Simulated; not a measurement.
# The substitutional impurity La_Zn in ZnS (F-43m) at charge −1

One charge state (−1) of a substitutional impurity in ZnS (F-43m), run in a cell of 54 host atoms with 1 Zn taken out and 1 La put in.

Calculated with an electronic-structure code; plane-wave PAW DFT, r2SCAN; relaxation and single points of a defect supercell at fixed charge in a uniform background.

### 1. The starting structure

The cell holds 54 atoms: 26 Zn, 27 S and 1 La. Its edges and angles: a = 11.435 Å, b = 11.435 Å, c = 11.435 Å, α = 60.0°, β = 60.0°, γ = 60.0°. It derives from ZnS (space group F-43m). Nearest the centre at fractional (0.667, 0.333, 0.667): La47 at 0.00 Å, S22 at 2.33 Å, S40 at 2.33 Å, S24 at 2.33 Å, S28 at 2.33 Å, Zn43 at 3.81 Å, Zn35 at 3.81 Å, Zn11 at 3.81 Å. The cell carries charge −1.

Known beforehand: the electronic dielectric constant, 6.09, and the static one, 9.21, computed on the host (DFPT, PBEsol, on the r2SCAN cell), and a cell off the functional's own equilibrium shifts the ionic part.

The cell's shortest repeat is 11.4 Å.

Spin is on, and the cell's moment is fixed at 2 μB.

### 2. Relaxing the atoms, r2SCAN

Each atom starts 0.05 Å or so off its site in a random direction: a symmetric start keeps its symmetry, and would miss off-centre moves and Jahn–Teller distortions. Forces are taken at one point at (¼, ¼, ¼). The cell holds 1 electron more than the neutral one, with a uniform background that keeps it neutral on the whole. The moment is locked at 2 μB to get this spin state; other moments, where tried, are runs of their own.

File qm1_M2.relax/input.yaml:

```yaml
crystal:
  lattice:
    - [0.0, 8.08548368, 8.08548368]
    - [8.08548368, 0.0, 8.08548368]
    - [8.08548368, 8.08548368, 0.0]
  atoms:
    - { symbol: Zn, position: [0.0, 0.0, 0.0] }
    - { symbol: S, position: [0.25, 0.25, 0.25] }
    - { symbol: Zn, position: [0.0, 0.0, 0.33333333] }
    - { symbol: S, position: [0.25, 0.25, 0.58333333] }
    - { symbol: Zn, position: [0.0, 0.0, 0.66666667] }
    - { symbol: S, position: [0.25, 0.25, 0.91666667] }
    - { symbol: Zn, position: [0.0, 0.33333333, 0.0] }
    - { symbol: S, position: [0.25, 0.58333333, 0.25] }
    - { symbol: Zn, position: [0.0, 0.33333333, 0.33333333] }
    - { symbol: S, position: [0.25, 0.58333333, 0.58333333] }
    - { symbol: Zn, position: [0.0, 0.33333333, 0.66666667] }
    - { symbol: S, position: [0.25, 0.58333333, 0.91666667] }
    - { symbol: Zn, position: [0.0, 0.66666667, 0.0] }
    - { symbol: S, position: [0.25, 0.91666667, 0.25] }
    - { symbol: Zn, position: [0.0, 0.66666667, 0.33333333] }
    - { symbol: S, position: [0.25, 0.91666667, 0.58333333] }
    - { symbol: Zn, position: [0.0, 0.66666667, 0.66666667] }
    - { symbol: S, position: [0.25, 0.91666667, 0.91666667] }
    - { symbol: Zn, position: [0.33333333, 0.0, 0.0] }
    - { symbol: S, position: [0.58333333, 0.25, 0.25] }
    - { symbol: Zn, position: [0.33333333, 0.0, 0.33333333] }
    - { symbol: S, position: [0.58333333, 0.25, 0.58333333] }
    - { symbol: Zn, position: [0.33333333, 0.0, 0.66666667] }
    - { symbol: S, position: [0.58333333, 0.25, 0.91666667] }
    - { symbol: Zn, position: [0.33333333, 0.33333333, 0.0] }
    - { symbol: S, position: [0.58333333, 0.58333333, 0.25] }
    - { symbol: Zn, position: [0.33333333, 0.33333333, 0.33333333] }
    - { symbol: S, position: [0.58333333, 0.58333333, 0.58333333] }
    - { symbol: Zn, position: [0.33333333, 0.33333333, 0.66666667] }
    - { symbol: S, position: [0.58333333, 0.58333333, 0.91666667] }
    - { symbol: Zn, position: [0.33333333, 0.66666667, 0.0] }
    - { symbol: S, position: [0.58333333, 0.91666667, 0.25] }
    - { symbol: Zn, position: [0.33333333, 0.66666667, 0.33333333] }
    - { symbol: S, position: [0.58333333, 0.91666667, 0.58333333] }
    - { symbol: Zn, position: [0.33333333, 0.66666667, 0.66666667] }
    - { symbol: S, position: [0.58333333, 0.91666667, 0.91666667] }
    - { symbol: Zn, position: [0.66666667, 0.0, 0.0] }
    - { symbol: S, position: [0.91666667, 0.25, 0.25] }
    - { symbol: Zn, position: [0.66666667, 0.0, 0.33333333] }
    - { symbol: S, position: [0.91666667, 0.25, 0.58333333] }
    - { symbol: Zn, position: [0.66666667, 0.0, 0.66666667] }
    - { symbol: S, position: [0.91666667, 0.25, 0.91666667] }
    - { symbol: Zn, position: [0.66666667, 0.33333333, 0.0] }
    - { symbol: S, position: [0.91666667, 0.58333333, 0.25] }
    - { symbol: Zn, position: [0.66666667, 0.33333333, 0.33333333] }
    - { symbol: S, position: [0.91666667, 0.58333333, 0.58333333] }
    - { symbol: La, position: [0.66666667, 0.33333333, 0.66666667] }
    - { symbol: S, position: [0.91666667, 0.58333333, 0.91666667] }
    - { symbol: Zn, position: [0.66666667, 0.66666667, 0.0] }
    - { symbol: S, position: [0.91666667, 0.91666667, 0.25] }
    - { symbol: Zn, position: [0.66666667, 0.66666667, 0.33333333] }
    - { symbol: S, position: [0.91666667, 0.91666667, 0.58333333] }
    - { symbol: Zn, position: [0.66666667, 0.66666667, 0.66666667] }
    - { symbol: S, position: [0.91666667, 0.91666667, 0.91666667] }
  host:
    repeats: [3, 3, 3]
    atoms:
      - { symbol: Zn, position: [0.0, 0.0, 0.0] }
      - { symbol: S, position: [0.75, 0.75, 0.75] }
total_charge: -1
basis:
  ecutwfc: 500
  xc_grid: 2
hamiltonian:
  xc: r2scan
  pseudopotentials: { kind: paw, paw: { folder: soft_1 } }
kpoints:
  mp_grid: { grid: [1, 1, 1], shift: [0.25, 0.25, 0.25] }
magnetization:
  spin_polarized: true
  initial_magnetization: 2
  spin_locking: { lock_magnetization: hard }
scf:
  occupations: { method: fixed }
  max_iter: 100
output:
  forces: true
  charged_corrections:
    epsilon: 6.09
    static_epsilon: 9.21
    defect_position: [0.666667, 0.333333, 0.666667]
relax:
  f_tol: 0.02
  max_steps: 80
  random_displacement: { amplitude: 0.05, seed: 4906 }
checkpoint:
  write: "../qm1_M2.relax.run"
  compress: false
  write_wavefunctions: true
  write_every: 100000
```

Command:

```bash
> dft run input.yaml --threads 8 --pin off --max-ram 15073MiB --backend cpu --events-out ev --progress --plain --runs-dir out
```

Numbers of over 12 decimals in the logs are rounded to 6 here.

Output:

```text
[... repeated set-up lines and file paths are left out, and long positions are rounded to six places ...]
Warning: This run holds its total moment fixed (magnetization.spin_locking.lock_magnetization: hard) and mixes its density by anderson or broyden (scf.mixing.algorithm, typed or taken by auto). [...]
Engine: dft, aarch64-unknown-linux-gnu
Pseudopotentials: kind: paw
Pseudopotential: Zn, paw, valence charge 12, recommended cutoff 500 eV (meta_gga), soft_1/Zn.paw
Pseudopotential: S, paw, valence charge 6, recommended cutoff 500 eV (meta_gga), soft_1/S.paw
Pseudopotential: La, paw, valence charge 11, recommended cutoff 500 eV (meta_gga), soft_1/La.paw
Functional definition: r2SCAN
  parameter k0 = 0.174
  parameter k1 = 0.065
  parameter a1 = 4.9479
  exchange = r2scan_x(k0 = k0, k1 = k1, a1 = a1)
  correlation = r2scan_c
Crystal: 54 atoms, lattice volume = 1057.178 Å³
Basis set: ecut = 500 eV, 26813 PW (Γ), exchange–correlation on 180×180×180 points (8 copies of the dense FFT grid, shifted against one another)
Bands: 298, of which v1, the nominal top of the filled ones, is band 243 counted from 1 (242 counted from 0)
Symmetry: 1 space group operations
k-points: 1
Non-local potential: Zn, projectors of the file, l = 0: 2, l = 1: 2, l = 2: 3, l = 3: 1
Non-local potential: S, projectors of the file, l = 0: 2, l = 1: 2, l = 2: 1
Non-local potential: La, projectors of the file, l = 0: 3, l = 1: 2, l = 2: 2, l = 3: 3
PAW form: soft (Blöchl's): semilocal exchange-correlation on the pseudo side does not see the compensation charge
PAW frozen core: Zn, regenerated for the run's functional (the file was generated under x = pbe(κ = 0.804, μ = 0.219515), c = pbe(β = 0.066725))
PAW frozen core: S, regenerated for the run's functional (the file was generated under x = pbe(κ = 0.804, μ = 0.219515), c = pbe(β = 0.066725))
PAW frozen core: La, regenerated for the run's functional (the file was generated under x = pbe(κ = 0.804, μ = 0.219515), c = pbe(β = 0.066725))
PAW one-centre angular grid: Zn, 590 points (default); XC on 160 Gauss nodes
PAW one-centre angular grid: S, 302 points (default); XC on 160 Gauss nodes
PAW one-centre angular grid: La, 974 points (default); XC on 160 Gauss nodes
Initial density: superposition of atomic densities (chi_scale 0.1, normalization cell, long waves kept (reshape's long-wave potential 0.09 eV rms))
Starting moments: Σ|m| = 2 μB on 54 of 54 sites
Initial wavefunctions: pseudopotential atomic-orbital guess
Functional: x = r2scan, c = r2scan; τ floored in thin density (d = 2e-4 eV/Å³)
SCF iter   1: F=—  HF=-117236.906379 eV  |F-HF|=—  |Δ(HF+E_count)|=         —  Δρ=4.87e-2 (↑4.87e-2 ↓2.66e-2)  dr2=1.24e2  dr2_τ=4.19e-1  dr2_m=2.99e0  M=2.000 μB ∫|m|=2.103 μB  β_m=1.20  ethr=3.10e-3  ⟨swp⟩=4.0  Hψ=2178  notcnv=0  defer=104
preconditioner: auto → Resta (q_TF=auto, 2.397 Å⁻¹)  ε∞=6.4  [insulator: Δε(μ)=0.006 eV  Ē_g=10.797 eV  n_scr=258 (ndim 8)  ℏωp=25.1 eV  f_vac=0.000  ε∞_Penn≈6.4]
spin=Collinear: Resta preconditioning applied to the charge; magnetization (m = ρ↑ − ρ↓) channel mixes plain (no charge-response kernel on spin).
SCF iter   2: F=—  HF=-117224.095795 eV  |F-HF|=—  |Δ(HF+E_count)|=    1.28e1  Δρ=3.02e-2 (↑3.02e-2 ↓1.98e-2)  dr2=1.23e1  dr2_τ=3.60e-1  dr2_m=3.55e0  M=2.000 μB ∫|m|=2.033 μB  β_m=1.20  ethr=3.10e-3  ⟨swp⟩=5.0  Hψ=1173  notcnv=0  defer=103  κ⁻¹=1.0e0(r=1)
SCF iter   3: F=—  HF=-117225.981187 eV  |F-HF|=—  |Δ(HF+E_count)|=    1.89e0  Δρ=1.31e-2 (↑1.14e-2 ↓1.31e-2)  dr2=6.47e0  dr2_τ=1.35e-2  dr2_m=4.53e-2  M=2.000 μB ∫|m|=2.079 μB  β_m=1.20  ethr=2.54e-3  ⟨swp⟩=2.5  Hψ=1076  notcnv=0  defer=105  κ⁻¹=4.7e-2(r=2)
SCF iter   4: F=—  HF=-117225.732662 eV  |F-HF|=—  |Δ(HF+E_count)|=   2.49e-1  Δρ=7.43e-3 (↑7.22e-3 ↓7.43e-3)  dr2=2.39e0  dr2_τ=1.61e-2  dr2_m=4.69e-3  M=2.000 μB ∫|m|=2.114 μB  β_m=1.20  ethr=1.33e-3  ⟨swp⟩=3.0  Hψ=1077  notcnv=0  defer=105  κ⁻¹=8.6e-3(r=3)
SCF iter   5: F=—  HF=-117225.560615 eV  |F-HF|=—  |Δ(HF+E_count)|=   1.72e-1  Δρ=2.25e-3 (↑2.15e-3 ↓2.25e-3)  dr2=2.07e-1  dr2_τ=1.02e-3  dr2_m=2.59e-3  M=2.000 μB ∫|m|=2.118 μB  β_m=1.20  ethr=4.91e-4  ⟨swp⟩=3.5  Hψ=1329  notcnv=0  defer=106  κ⁻¹=6.5e-4(r=4)
SCF iter   6: F=—  HF=-117225.575660 eV  |F-HF|=—  |Δ(HF+E_count)|=   1.50e-2  Δρ=1.41e-3 (↑1.41e-3 ↓1.38e-3)  dr2=9.46e-2  dr2_τ=3.00e-4  dr2_m=2.31e-4  M=2.000 μB ∫|m|=2.102 μB  β_m=1.20  ethr=4.27e-5  ⟨swp⟩=3.0  Hψ=1065  notcnv=0  defer=106  κ⁻¹=1.8e-4(r=5)
SCF iter   7: F=—  HF=-117225.587628 eV  |F-HF|=—  |Δ(HF+E_count)|=   1.20e-2  Δρ=7.96e-4 (↑7.96e-4 ↓5.13e-4)  dr2=2.21e-2  dr2_τ=8.19e-5  dr2_m=6.30e-4  M=2.000 μB ∫|m|=2.102 μB  β_m=1.20  ethr=1.95e-5  ⟨swp⟩=4.0  Hψ=995  notcnv=0  defer=106  κ⁻¹=2.5e-5(r=6)
SCF iter   8: F=—  HF=-117225.591061 eV  |F-HF|=—  |Δ(HF+E_count)|=   3.43e-3  Δρ=9.00e-4 (↑9.00e-4 ↓4.91e-4)  dr2=2.78e-2  dr2_τ=6.37e-5  dr2_m=6.50e-4  M=2.000 μB ∫|m|=2.103 μB  β_m=1.20  ethr=4.55e-6  ⟨swp⟩=2.5  Hψ=991  notcnv=0  defer=106  κ⁻¹=7.5e-6(r=7)
SCF iter   9: F=—  HF=-117225.587492 eV  |F-HF|=—  |Δ(HF+E_count)|=   3.57e-3  Δρ=7.25e-4 (↑7.25e-4 ↓5.11e-4)  dr2=1.74e-2  dr2_τ=6.44e-5  dr2_m=3.64e-4  M=2.000 μB ∫|m|=2.107 μB  β_m=1.20  ethr=4.55e-6  ⟨swp⟩=3.5  Hψ=994  notcnv=0  defer=106  κ⁻¹=1.5e-6(r=8)
SCF iter  10: F=—  HF=-117225.585011 eV  |F-HF|=—  |Δ(HF+E_count)|=   2.48e-3  Δρ=5.72e-4 (↑5.72e-4 ↓3.77e-4)  dr2=7.82e-3  dr2_τ=4.23e-5  dr2_m=3.36e-4  M=2.000 μB ∫|m|=2.109 μB  β_m=1.20  ethr=3.58e-6  ⟨swp⟩=4.0  Hψ=995  notcnv=0  defer=106  κ⁻¹=1.8e-5(r=8)
SCF iter  11: F=—  HF=-117225.586508 eV  |F-HF|=—  |Δ(HF+E_count)|=   1.50e-3  Δρ=4.83e-4 (↑4.83e-4 ↓2.74e-4)  dr2=6.23e-3  dr2_τ=2.43e-5  dr2_m=2.26e-4  M=2.000 μB ∫|m|=2.105 μB  β_m=1.20  ethr=1.61e-6  ⟨swp⟩=3.0  Hψ=1088  notcnv=0  defer=106  κ⁻¹=3.5e-5(r=8)
SCF iter  12: F=—  HF=-117225.586572 eV  |F-HF|=—  |Δ(HF+E_count)|=   6.37e-5  Δρ=4.77e-4 (↑4.77e-4 ↓2.74e-4)  dr2=6.16e-3  dr2_τ=2.39e-5  dr2_m=2.11e-4  M=2.000 μB ∫|m|=2.105 μB  β_m=1.20  ethr=1.28e-6  ⟨swp⟩=1.0  Hψ=500  notcnv=0  defer=106  κ⁻¹=4.5e-7(r=8)
SCF iter  13: F=—  HF=-117225.587345 eV  |F-HF|=—  |Δ(HF+E_count)|=   7.73e-4  Δρ=2.88e-4 (↑2.88e-4 ↓2.31e-4)  dr2=2.92e-3  dr2_τ=1.52e-5  dr2_m=3.70e-5  M=2.000 μB ∫|m|=2.100 μB  β_m=1.20  ethr=1.27e-6  ⟨swp⟩=3.0  Hψ=993  notcnv=0  defer=106  κ⁻¹=3.4e-2(r=7)
SCF iter  14: F=—  HF=-117225.588157 eV  |F-HF|=—  |Δ(HF+E_count)|=   8.12e-4  Δρ=2.24e-4 (↑2.24e-4 ↓1.14e-4)  dr2=1.16e-3  dr2_τ=6.28e-6  dr2_m=1.01e-4  M=2.000 μB ∫|m|=2.096 μB  β_m=1.20  ethr=6.02e-7  ⟨swp⟩=3.5  Hψ=1237  notcnv=0  defer=106  κ⁻¹=3.6e-2(r=7)
[...]
SCF iter   3: F=—  HF=-117230.687559 eV  |F-HF|=—  |Δ(HF+E_count)|=   1.15e-5  Δρ=5.57e-5 (↑5.41e-5 ↓5.57e-5)  dr2=8.31e-5  dr2_τ=2.99e-7  dr2_m=4.70e-8  M=2.000 μB ∫|m|=2.098 μB  β_m=1.20  ethr=3.64e-8  ⟨swp⟩=2.0  Hψ=741  notcnv=0  defer=99  κ⁻¹=4.4e-2(r=2)
SCF iter   4: F=—  HF=-117230.688224 eV  |F-HF|=—  |Δ(HF+E_count)|=   6.65e-4  Δρ=1.18e-5 (↑1.04e-5 ↓1.18e-5)  dr2=5.87e-6  dr2_τ=3.78e-8  dr2_m=1.23e-7  M=2.000 μB ∫|m|=2.098 μB  β_m=1.20  ethr=1.71e-8  ⟨swp⟩=2.0  Hψ=983  notcnv=0  defer=99  κ⁻¹=3.0e-3(r=3)
SCF iter   5: F=—  HF=-117230.688225 eV  |F-HF|=—  |Δ(HF+E_count)|=   6.89e-7  Δρ=7.58e-6 (↑7.58e-6 ↓7.47e-6)  dr2=3.12e-6  dr2_τ=7.70e-9  dr2_m=7.69e-9  M=2.000 μB ∫|m|=2.098 μB  β_m=1.20  ethr=1.21e-9  ⟨swp⟩=2.0  Hψ=950  notcnv=0  defer=99  κ⁻¹=1.4e-3(r=4)
SCF iter   6: F=—  HF=-117230.688225 eV  |F-HF|=—  |Δ(HF+E_count)|=   1.81e-7  Δρ=3.03e-6 (↑2.84e-6 ↓3.03e-6)  dr2=4.12e-7  dr2_τ=3.50e-9  dr2_m=2.29e-8  M=2.000 μB ∫|m|=2.098 μB  β_m=1.20  ethr=6.41e-10  ⟨swp⟩=2.0  Hψ=983  notcnv=0  defer=99  κ⁻¹=5.4e-4(r=5)
SCF iter   7: F=—  HF=-117230.688225 eV  |F-HF|=—  |Δ(HF+E_count)|=   1.22e-7  Δρ=1.69e-6 (↑1.68e-6 ↓1.69e-6)  dr2=1.15e-7  dr2_τ=7.34e-10  dr2_m=1.19e-9  M=2.000 μB ∫|m|=2.098 μB  β_m=1.20  ethr=8.47e-11  ⟨swp⟩=2.0  Hψ=983  notcnv=0  defer=99  κ⁻¹=6.2e-5(r=6)
SCF iter   8: F=-117230.688225 eV  HF=-117230.688225 eV  |F-HF|=7.55e-9  |Δ(HF+E_count)|=   2.61e-8  Δρ=9.97e-7 (↑9.65e-7 ↓9.97e-7)  dr2=3.35e-8  dr2_τ=2.37e-10  dr2_m=2.64e-10  M=2.000 μB ∫|m|=2.098 μB  ethr=2.06e-11  ⟨swp⟩=4.0  Hψ=1824  notcnv=0
SCF 11 converged in 8 iterations: F = -117230.688225 eV  dr2 = 3.35e-8
relax step  11: F+E_penalty+E_count = -117230.68822532 eV  Δ(F+E_penalty+E_count) = -2.923e-4 eV  max|allowed force component| = 1.127e-2 eV/Å  Δτ_max = 0.0060 Å  (8 SCF iters, accepted)
NSCF: frozen V_eff on 1 k-points
the band table was solved once a step of the walk had ended and its energy, with any forces and stress, was formed, with the checks that follow a solve (2603 applications of the Hamiltonian). They found nothing against the state; [...]
iter 1 solved again at ethr=6.89e-12 eV; its pass at ethr=3.10e-3 eV (dr2=3.35e-8 eV) is discarded
SCF iter   1: F=—  HF=-117230.688225 eV  |F-HF|=—  |Δ(HF+E_count)|=         —  Δρ=9.97e-7 (↑9.66e-7 ↓9.97e-7)  dr2=3.35e-8  dr2_τ=2.37e-10  dr2_m=2.65e-10  M=2.000 μB ∫|m|=2.098 μB  β_m=1.20  ethr=6.89e-12  ⟨swp⟩=1.0  Hψ=1656  notcnv=0
SCF iter   2: F=-117230.688225 eV  HF=-117230.688225 eV  |F-HF|=6.55e-9  |Δ(HF+E_count)|=   5.91e-9  Δρ=7.38e-7 (↑7.38e-7 ↓7.31e-7)  dr2=1.97e-8  dr2_τ=1.07e-10  dr2_m=1.66e-11  M=2.000 μB ∫|m|=2.098 μB  ethr=6.88e-12  ⟨swp⟩=3.0  Hψ=1335  notcnv=0
SCF 12 converged in 2 iterations: F = -117230.688225 eV  dr2 = 1.97e-8
NSCF: frozen V_eff on 1 k-points
the band table was solved once a step of the walk had ended and its energy, with any forces and stress, was formed, with the checks that follow a solve (1826 applications of the Hamiltonian). They found nothing against the state; [...]
SCF converged after 2 iterations
Stability not checked: this state was not tested for a lower state beside it, because the mixer in use, unlike msr1, does not test its closes by its own steps (another_mixer; see scf.mixing.algorithm and scf.lower_state_search)
Magnetization: 2.0000 μB (244.0000 up, 242.0000 down)
Absolute magnetization: 2.1270 μB (∫|ρ↑−ρ↓|, with the PAW one-centre terms)
Spin contamination: 0.0036 ħ² per cell (⟨S²⟩ above its minimum at these occupations)
Per-site moments (μB) at R_I (Å): [(0.00693553, 0.960283), (0.00677266, 0.946786), (0.00785315, 0.959688), [... 51 left out ...]
Free energy (F): -117230.688225 eV
Harris-Foulkes:  -117230.688225 eV  (|F-HF|=6.55e-9)
Internal energy: -117230.688225 eV  (E = F + TS)
E sigma→0 (E₀):  -117230.688225 eV
Fermi energy:    9.028737 (↑ 9.073359, ↓ 5.871636) eV
--- Per-component energies (eV) ---
  E_band       = 16.514907
  E_kinetic    = 6880.891651
  E_local      = -59544.074525  (includes V_loc(G=0)·N_el)
  E_nonlocal   = 22506.022661
  E_hartree    = 22800.098953
  E_xc         = -4240.320143
  E_vxc        = -3925.318307  (∫ρ·V_xc dr)
  E_paw        = -71924.975750  (= ΣΔE_a)
  E_vpaw       = -11692.059932  (= ΣTr[D̂ρ^β])
  E_aug_tail   = 0.001838  (compensation charges beyond the density's cutoff)
  E_vtau       = 190.854903  (kinetic-family band-sum trace: ∫τ·v_τ [+ j·A + Jᵃ·Aᵃ] dr)
  E_ewald      = -33700.689394
  E_core_change = -7.643517  (= ΣΔE_core)
  E_smearing   = -0.000000  (= −TS)
  E_closure    = 0.000000  (closes the sum)
  E_deformation_potential = -12.347464  (in the stress; not in F)
  Σ components = -117230.688225   (vs F -117230.688225, Δ=0.00e0)
--- Forces (eV/Å), atoms counted from 1 ---
  atom   1  Zn    -0.00000507     0.00135612    -0.00008545
  atom   2  S      0.00345913    -0.00752192    -0.00430565
  [... 8 atoms left out ...]
  atom  11  Zn     0.00028911     0.00062287     0.00045856
  [... 10 atoms left out ...]
  atom  22  S     -0.00264125    -0.00242547     0.00528015
  [... 1 atom left out ...]
  atom  24  S     -0.00630136    -0.00226851     0.00069570
  atom  25  Zn     0.00592526    -0.00381879     0.00033597
  [... 2 atoms left out ...]
  atom  28  S     -0.00534260     0.00141056    -0.00496523
  [... 6 atoms left out ...]
  atom  35  Zn    -0.00024722    -0.00040058     0.00231262
  [... 4 atoms left out ...]
  atom  40  S     -0.00382346    -0.00068489     0.00264570
  [... 2 atoms left out ...]
  atom  43  Zn    -0.00034058     0.00007891     0.00224863
  [... 3 atoms left out ...]
  atom  47  La     0.01124623     0.00081087     0.00056478
  [... 5 atoms left out ...]
  atom  53  Zn     0.00062470    -0.00107429    -0.00099496
  [... 1 atom left out ...]
  max |Σ_I F_I| component: 7.19e-4 eV/Å
--- Charged-cell corrections in eV (Makov–Payne, q = -1.000 e, ε = 9.210) ---
  F (periodic)     = -117230.688225  (uncorrected; the corrections below are reported, never added to it)
  E_corr1          = +0.221642  (monopole, q²α_M/2εL)
  F Makov-Payne    = -117230.466583  (F + E_corr1; no measured alignment; for a localised charge, not one spread in a band: unchecked)
  no potential alignment in this run, which stands beside a crystal: run the host's input off dft write-host-input, and read the two finished runs by dft place-levels (neither reads a slab, a wire or a sheet, whose cell leaves a vacuum)
--- Band table (eV) ---
  k-point 0 ↑: bands = ["-25.8377", "-9.9010", "-9.6421", "-9.5121", [... 290 left out ...] "12.8053", "12.8623", "12.8908", "12.9070"]
  k-point 0 ↓: bands = ["-25.6797", "-9.8144", "-9.3726", "-9.1556", [... 290 left out ...] "12.8538", "12.9118", "12.9360", "12.9503"]
--- Relaxed structure (11 steps of the walk, 10 accepted, 0 SCFs on fresh bases) ---
  F+E_penalty+E_count = -117230.68822532 eV   max|allowed force component| = 1.127e-2 eV/Å
  atoms:
    - { symbol: Zn, position: [0.002582, 0.002193, -0.001847] }
    - { symbol: S, position: [0.243738, 0.250391, 0.257748] }
    [... 8 atoms left out ...]
    - { symbol: Zn, position: [-0.002903, 0.336548, 0.663918] }
    [... 10 atoms left out ...]
    - { symbol: S, position: [0.562549, 0.228874, 0.559938] }
    [... 1 atom left out ...]
    - { symbol: S, position: [0.560501, 0.226809, 0.989973] }
    - { symbol: Zn, position: [0.320445, 0.339784, 0.010605] }
    [... 2 atoms left out ...]
    - { symbol: S, position: [0.585795, 0.588025, 0.577636] }
    [... 6 atoms left out ...]
    - { symbol: Zn, position: [0.339322, 0.664689, 0.662977] }
    [... 4 atoms left out ...]
    - { symbol: S, position: [0.922156, 0.252174, 0.577354] }
    [... 2 atoms left out ...]
    - { symbol: Zn, position: [0.671438, 0.337802, 0.005343] }
    [... 3 atoms left out ...]
    - { symbol: La, position: [0.628118, 0.293497, 0.710646] }
    [... 5 atoms left out ...]
    - { symbol: Zn, position: [0.670208, 0.663192, 0.663955] }
    [... 1 atom left out ...]
```

It took 8.8 min on 8 threads of Arm Neoverse V2, shared host; peak memory 5.1 GiB.

Relaxation path:

```csv
step,energy less that of the first step (eV),largest force component (eV/Å)
1,0.0000,4.8249
2,-3.4442,1.9058
3,-4.7771,0.2841
4,-4.9121,0.2760
5,-4.9880,0.2976
6,-5.0537,0.1507
7,-5.0574,0.2194
8,-5.0757,0.0330
9,-5.0732,0.0641
10,-5.0776,0.0230
11,-5.0779,0.0113
```

Relaxation step 9 was tried and not accepted.

The atoms that moved most (Å, from the sites as typed, ahead of the random displacement):

```csv
atom,dx,dy,dz,length
S24,0.407,0.407,-0.372,0.685
La47,0.035,0.043,-0.633,0.636
S22,-0.359,-0.359,-0.338,0.610
Zn37,-0.017,0.143,-0.055,0.154
Zn25,0.139,-0.020,-0.052,0.150
Zn41,-0.134,0.006,-0.064,0.149
Zn29,0.008,-0.132,-0.063,0.146
Zn43,0.081,0.080,0.075,0.136
```

The largest force component ends at 0.0113 eV/Å, within the tolerance of 0.02 eV/Å. The energy fell by 5.08 eV, counted from the randomly displaced start.

Neighbours of La47 at the end:

```csv
atom,distance (Å)
S24,2.658
S22,2.683
S40,2.803
S28,2.806
Zn37,3.507
Zn25,3.508
Zn41,3.567
Zn29,3.571
```

(Part 1 of 2 ends here.)

[Logs are printed without paths, hosts, clocks, repeated set-up lines and the standing remarks that a program may print on its own settings, such as how far it seeks lower states.]

[Hosts, paths, dates, database ids (printed as entryN), source tags and the programs' standing remarks are cut or masked in the printed files.]

[A defect's name tells the site on which it was built; relaxed atoms can leave that site.]

[For some hosts the program warned that the k-mesh of the response run may be too coarse for force constants and the static dielectric constant; such warnings are not shown here.]
